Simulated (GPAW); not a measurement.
## LiBr (Fm-3m): refractive index against wavelength

The refractive index of LiBr (Fm-3m) below the direct gap (4.94 eV on the mesh) is read from one computed spectrum, n = √(Re ε).

Cell: a, b, c = 3.890, 3.890, 3.890 Å (primitive vectors), 2 atoms.

Method: GPAW 26.7.0, PBE, RPA, k-mesh 11×11×11, local fields up to 50 eV, Lorentzian half width 0.15 eV.

Launch of the response step: `OMP_NUM_THREADS=1 python df.py`. The run took 89 s, its band step included, on 1 thread of Arm Neoverse V1 (shared host).

```
wavelength (nm)  photon energy E (eV)       n
            850                 1.459  1.7905
            700                 1.771  1.8000
            633                 1.959  1.8069
            532                 2.331  1.8231
            450                 2.755  1.8466
            405                 3.061       ?
            365                 3.397  1.8957
```

In the single-oscillator model n² − 1 = E₀E_d/(E₀² − E²), so 1/(n² − 1) = E₀/E_d − E²/(E₀E_d) is linear in E².

Working, on the rows shown:

| x = E² (eV²) | y = 1/(n² − 1) |
| --- | --- |
| 2.12762 | 0.453332 |
| 3.13716 | 0.446429 |
| 3.83641 | 0.441523 |
| 5.43137 | 0.430349 |
| 7.59115 | 0.41495 |
| 11.5384 | 0.385553 |

Means: x̄ = 5.6104, ȳ = 0.42869. Σ(x − x̄)(y − ȳ) = -0.4357, Σ(x − x̄)² = 60.49. Slope = -0.4357 / 60.49 = -0.007203; intercept = ȳ − slope · x̄ = 0.4691. Turned back into n, the line misses the rows shown by at most 0.00083.

Problem. Fill in the last column of the withheld row.

Solution. At x = 9.3718 the line gives y = 0.4016, that is 1.8682. The run gave 1.8677, so the interpolation is off by 0.00047, 0.4 % of the range in the table.

Refitted with all rows, the slope is -0.00719 and the intercept 0.46906. These give E₀ = √(intercept/−slope) = 8.08 eV and E_d = E₀/intercept = 17.2 eV; E₀ is 1.6 times the direct gap. The electronic limit at long wavelengths, without lattice vibrations, is n = √(1 + 1/intercept) = 1.770. Excitons are left out; PBE gaps are as a rule too small. The values come from a sum over the points of one k-mesh and carry its error, which grows as the direct gap shrinks. Spin-orbit coupling is left out.

[Logs are printed without paths, hosts, clocks, repeated set-up lines and the standing remarks that a program may print on its own settings, such as how far it seeks lower states.]
